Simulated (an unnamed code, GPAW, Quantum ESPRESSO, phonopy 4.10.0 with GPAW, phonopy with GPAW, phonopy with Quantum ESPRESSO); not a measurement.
# ScAl3 (Pm-3m): what a setting does to phonons from forces, part 3 of 3

Aim: how the phonons of ScAl3 (Pm-3m) from displaced cells move with one setting.

Quantum ESPRESSO 7.5; DFT LDA, plane waves, GBRV ultrasoft pseudopotentials (first level; the others are named where they enter).

So far, highest optical zone-centre mode (no LO-TO term) (cm⁻¹): step 5 (from forces to phonons, Quantum ESPRESSO LDA (own cell)) 343; step 10 (from forces to phonons, shift 0.001 Å, LDA, phonopy 4.10.0 with GPAW) 343; step 13 (from forces to phonons, shift 0.005 Å, LDA, phonopy 4.10.0 with GPAW) 343; step 16 (from forces to phonons, shift 0.05 Å, LDA, phonopy 4.10.0 with GPAW) 344; step 19 (force constants by phonopy, shift 0.1 Å, LDA, phonopy 4.10.0 with GPAW) 344.

## 21. Forces on displaced atoms, shift 0.2 Å

Level of this step: DFT LDA, scalar-relativistic, plane waves, GPAW PAW setups (GPAW).

forces.py

```python
import os
import numpy as np
from ase.io import read, write
from gpaw import GPAW, PW, FermiDirac
from glob import glob
from ase.parallel import parprint, world

def calculator(label):
    return GPAW(mode=PW(600), xc='LDA', kpts={'size': (10, 10, 10), 'gamma': True}, occupations=FermiDirac(0.1),
                convergence={'forces': 1e-4, 'density': 1e-7}, maxiter=200, txt=label + '.txt')

forces = []
for name in sorted(glob('POSCAR-*')):
    atoms = read(name, format='vasp')
    atoms.calc = calculator(name.replace('POSCAR', 'disp'))
    forces.append(atoms.get_forces())
    parprint(name, 'energy', round(atoms.get_potential_energy(), 6), 'eV  largest force', round(float(abs(forces[-1]).max()), 5), 'eV/A', flush=True)
if world.rank == 0:
    np.save('forces.npy', np.array(forces))
```

POSCAR

```
Sc Al
 1.0000000000000000
     4.0304699000000008    0.0000000000000000    0.0000000000000000
     0.0000000000000000    4.0304699000000008    0.0000000000000000
     0.0000000000000000    0.0000000000000000    4.0304699000000008
 Sc  Al 
   1   3
Direct
  0.0000000000000000  0.0000000000000000  0.0000000000000000
  0.5000000000000000  0.0000000000000000  0.5000000000000000
  0.0000000000000000  0.5000000000000000  0.5000000000000000
  0.5000000000000000  0.5000000000000000  0.0000000000000000
```

displace.py

```python
import phonopy
from phonopy.interface.calculator import read_crystal_structure, write_supercells_with_displacements

cell, info = read_crystal_structure('POSCAR', interface_mode='vasp')
ph = phonopy.Phonopy(cell, supercell_matrix=[1, 1, 1], primitive_matrix='P')
ph.generate_displacements(distance=0.2)
write_supercells_with_displacements('vasp', ph.supercell, ph.supercells_with_displacements)
ph.save('phonopy_disp.yaml')
print(len(ph.supercells_with_displacements), 'displaced supercells of', len(ph.supercell), 'atoms')
```

Command:

```sh
> python displace.py
> mpirun -n 2 gpaw python forces.py
```

What it wrote:

```text
POSCAR-001 energy -19.533776 eV  largest force 2.04675 eV/A
POSCAR-002 energy -19.617637 eV  largest force 0.97974 eV/A
```

The largest force components lie between 0.98 and 2.0 eV/Å.

## 22. From forces to phonons, shift 0.2 Å

phonons.py

```python
import numpy as np
import phonopy

ph = phonopy.load('phonopy_disp.yaml', produce_fc=False, is_nac=False)
f = np.load('forces.npy')
ph.forces = f - f.mean(axis=1, keepdims=True)
ph.produce_force_constants()
ph.symmetrize_force_constants()
ph.run_qpoints([[0, 0, 0]])
print('THz', np.round(ph.qpoints.frequencies[0], 3))
ph.set_irreps([0, 0, 0], degeneracy_tolerance=0.05)
ph.show_irreps()
```

Command:

```sh
> python phonons.py
```

What it wrote:

```text
THz [-0.    -0.     0.     7.595  7.595  7.595  7.973  7.973  7.973 10.421
 10.421 10.421]

-------------------------------
  Irreducible representations
-------------------------------
q-point: [0. 0. 0.]
Point group: m-3m
Point group at q-point: m-3m

Original rotation matrices:

     1         2         3         4         5         6
 --------  --------  --------  --------  --------  --------
  1  0  0  -1  0  0   0 -1  0   0  1  0  -1  0  0   1  0  0
  0  1  0   0 -1  0   1  0  0  -1  0  0   0 -1  0   0  1  0
  0  0  1   0  0 -1   0  0  1   0  0 -1   0  0  1   0  0 -1

     7         8         9        10        11        12
 --------  --------  --------  --------  --------  --------
[...]
13        14        15        16        17        18
 --------  --------  --------  --------  --------  --------
[...]
37        38        39        40        41        42
[...]
43        44        45        46        47        48
[...]
Transformation matrix:

 1.000  0.000  0.000
 0.000  1.000  0.000
 0.000  0.000  1.000
[...]
C4^2       sgh       C2        sgd       C3        S6
[...]
C2        sgd       C3        S6        C4        S4
[...]
C3        S6        C2        sgd       C3        S6
[...]
C4        S4        C3        S6        C4        S4
[...]
C3        S6        C2        sgd       C3        S6
 --------  --------  --------  --------  --------  --------
[...]
C2        sgd       C3        S6        C4        S4
 --------  --------  --------  --------  --------  --------
[...]
0  0 -1   0  0  1   0  0 -1   0  0  1   0  0 -1   0  0  1
  0 -1  0   0  1  0  -1  0  0   1  0  0   0  1  0   0 -1  0

Character table:

  1 (  -0.000): T1u
    ( 3,   0.0) ( 3, 180.0) ( 1,   0.0) ( 1, 180.0) ( 1, 180.0) ( 1,   0.0)
    ( 1,   0.0) ( 1, 180.0) ( 1, 180.0) ( 1,   0.0) ( 1, 180.0) ( 1,   0.0)
    ( 1, 180.0) ( 1,   0.0) ( 1, 180.0) ( 1,   0.0) ( 0,   0.0) ( 0,   0.0)
[...]
4 (   7.595): T1u
[...]
7 (   7.973): T2u
[...]
10 (  10.421): T1u
[...]
( 0,   0.0) ( 0,   0.0) ( 1, 180.0) ( 1,   0.0) ( 0,   0.0) ( 0,   0.0)
    ( 1, 180.0) ( 1,   0.0) ( 0,   0.0) ( 0,   0.0) ( 1,   0.0) ( 1, 180.0)
```

The highest optical mode goes from 343 cm⁻¹ in the first run to 348 cm⁻¹ in the same cell.

## 23. Side by side: Quantum ESPRESSO LDA GBRV ultrasoft 40 (own cell) and GPAW LDA 600, shift 0.2 A

Worked out from the results:

```yaml
root_mean_square_difference: 5.16 cm⁻¹
largest_difference: 6.47 cm⁻¹
```

Optical modes, paired by symmetry label. Frequencies side by side, by row:

| q (reciprocal lattice) | mode | Quantum ESPRESSO LDA GBRV ultrasoft 40 (own cell) (cm⁻¹) | GPAW LDA 600, shift 0.2 A (cm⁻¹) |
| --- | --- | --- | --- |
| 0 0 0 | 4 | 246.9 | 253.4 |
| 0 0 0 | 5 | 246.9 | 253.4 |
| 0 0 0 | 6 | 246.9 | 253.4 |
| 0 0 0 | 7 | 261.6 | 265.9 |
| 0 0 0 | 8 | 261.6 | 265.9 |
| 0 0 0 | 9 | 261.6 | 265.9 |
| 0 0 0 | 10 | 343.2 | 347.6 |
| 0 0 0 | 11 | 343.2 | 347.6 |
| 0 0 0 | 12 | 343.2 | 347.6 |

The largest difference on the solved modes is 6.5 cm⁻¹, 1.9 % of the first level's highest frequency, on a mode that goes from 247 to 253 cm⁻¹.

## 24. The ladder

Results are set side by side.

Optical modes at the zone centre, no LO-TO term. Levels:

| level | volume (Å³/atom) | highest (cm⁻¹) | median (cm⁻¹) | lowest optical (cm⁻¹) | imaginary modes |
| --- | --- | --- | --- | --- | --- |
| Quantum ESPRESSO LDA GBRV ultrasoft 40 (own cell) | 16.37 | 343.2 | 261.6 | 246.9 | 0 |
| GPAW LDA 600, shift 0.02 A | 16.37 | 343.4 | 262.4 | 248.2 | 0 |
| GPAW LDA 600, shift 0.001 A | 16.37 | 343.4 | 262.3 | 248.1 | 0 |
| GPAW LDA 600, shift 0.005 A | 16.37 | 343.4 | 262.3 | 248.1 | 0 |
| GPAW LDA 600, shift 0.05 A | 16.37 | 343.6 | 262.6 | 248.5 | 0 |
| GPAW LDA 600, shift 0.1 A | 16.37 | 344.4 | 263.2 | 249.5 | 0 |
| GPAW LDA 600, shift 0.2 A | 16.37 | 347.6 | 265.9 | 253.4 | 0 |

The highest mode spans 343.2 to 347.6 cm⁻¹ over the rows.

## 25. Results

| Item | Value |
| --- | --- |
| space group after relaxation | Pm-3m |
| highest and lowest optical mode, Quantum ESPRESSO LDA GBRV ultrasoft 40 (own cell) | 343 and 247 cm⁻¹ |
| highest and lowest optical mode, GPAW LDA 600, shift 0.02 A | 343 and 248 cm⁻¹ |
| highest and lowest optical mode, GPAW LDA 600, shift 0.001 A | 343 and 248 cm⁻¹ |
| highest and lowest optical mode, GPAW LDA 600, shift 0.005 A | 343 and 248 cm⁻¹ |
| highest and lowest optical mode, GPAW LDA 600, shift 0.05 A | 344 and 248 cm⁻¹ |
| highest and lowest optical mode, GPAW LDA 600, shift 0.1 A | 344 and 250 cm⁻¹ |
| highest and lowest optical mode, GPAW LDA 600, shift 0.2 A | 348 and 253 cm⁻¹ |
| highest optical zone-centre mode (no LO-TO term) (first level) | 343.2 cm⁻¹ |

What this shows: Beside shift 0.02 A, shift 0.001 A, shift 0.005 A, shift 0.05 A and shift 0.1 A hold all modes within the tolerance of 3 cm⁻¹, while shift 0.2 A moves one by 5.2 cm⁻¹. Against the plane-wave reference shift 0.02 A misses by 0.26 % of its highest frequency (root mean square), an offset that the series doesn't resolve (program, basis, potentials). With Quantum ESPRESSO LDA the optical modes of ScAl3 at the zone centre run from 247 to 343 cm⁻¹, so it is stable at Γ. No row of the table has an imaginary mode at the zone centre; other wavevectors were not solved. All members share one cell. Only the limit of small shifts gives harmonic frequencies; anharmonic terms grow as the square of the shift, soonest in soft modes. Linewidths and thermal expansion are left out. In a metal the frequencies hang on the k mesh and the smearing, most of all near Kohn anomalies. The unnamed code's run uses PAW files made for PBE under another functional. The structure comes from a database and need not be the phase that is stable at ambient conditions. The electrons are smeared by 0.1 eV in the forces, which acts like an electron temperature; in a metal or semimetal, modes can move by several per cent with it and with the k mesh.

[Host names and launcher messages were left out of these logs when they were recorded.]

[Logs are printed without paths, hosts, clocks, repeated set-up lines and the standing remarks that a program may print on its own settings, such as how far it seeks lower states.]

[Hosts, paths, dates, database ids (printed as entryN), source tags and the programs' standing remarks are cut or masked in the printed files.]
